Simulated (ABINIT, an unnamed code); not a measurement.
Two runs on CaSe (Fm-3m).

The database entry behind the starting cell differs from later determinations by our own check (0.1 to 0.3 % short, probably kX units), so it need not match the best structure at ambient conditions.

```xyz
2
Lattice="0.0000 2.9560 2.9560 2.9560 0.0000 2.9560 2.9560 2.9560 0.0000" Properties=species:S:1:pos:R:3 pbc="T T T"
Ca    0.0000    0.0000    0.0000
Se    2.9560    2.9560    2.9560
```

The cell and positions come from the Crystallography Open Database and are kept as given unless a step says otherwise.

The first (ABINIT, G0W0 on LDA, norm-conserving files, 4×4×4 mesh, 79 bands, screening to 141.5 eV, Godby-Needs plasmon pole) moved the gap on the mesh from 1.87 eV to 3.24 eV.

What gap does the second give (ABINIT, G0W0 on LDA, norm-conserving files, 4×4×4 mesh, 171 bands, screening to 217.7 eV, Godby-Needs plasmon pole)?

3.34 eV, that is +0.10 eV from the first. More bands and a higher cutoff deepen the correlation part, unequally for the two edges.

In the G0W0 run levels were corrected at 2 k points alone, so a gap called «on the mesh» is the least over those, and an edge elsewhere would be missed.

The 4×4×4 mesh is coarse for this cell, which bears on the long-range parts of exchange and screening.

Wall times in the study that this comes from, which may hold more runs than are used here (ABINIT, LDA, CaSe, 2 atoms, cutoff 48 Ha), all on 4 MPI ranks of Arm Neoverse V1, shared host:

| run | k-mesh | bands | screening cutoff | frequencies | wall time |
| --- | --- | --- | --- | --- | --- |
| SCF | 6×6×6 | – | – | – | 21 s |
| states at fixed density | 4×4×4 | 187 | – | – | 89 s |
| screening | 4×4×4 | 79 | 5.2 Ha | plasmon pole | 46 s |
| G0W0 self-energy | 4×4×4 | 79 | 5.2 Ha | plasmon pole | 8.8 s |
| screening | 4×4×4 | 171 | 8 Ha | plasmon pole | 2.3 min |
| G0W0 self-energy | 4×4×4 | 171 | 8 Ha | plasmon pole | 31 s |

Each time is that of one step. Some steps read the files of earlier runs, which need not all be listed here.

[Paths, hosts, dates, memory and timing lines, banners, echoed tables and standing remarks are left out of the program output.]

[Logs are printed without paths, hosts, clocks, repeated set-up lines and the standing remarks that a program may print on its own settings, such as how far it seeks lower states.]

[Runs of the session that timed out or met a known fault of the program may be left out.]

[Hosts, paths, dates, database ids (printed as entryN), source tags and the programs' standing remarks are cut or masked in the printed files.]

[G0W0 gaps are taken among the corrected bands and points alone; a level outside them can change the order at an edge.]

[Where the unnamed code stands beside ABINIT at settings called matched, ABINIT's density can come from a denser mesh and the files from another edition; pairs whose starting gaps differed by over 0.03 eV were left out, so agreement reads better than it is.]
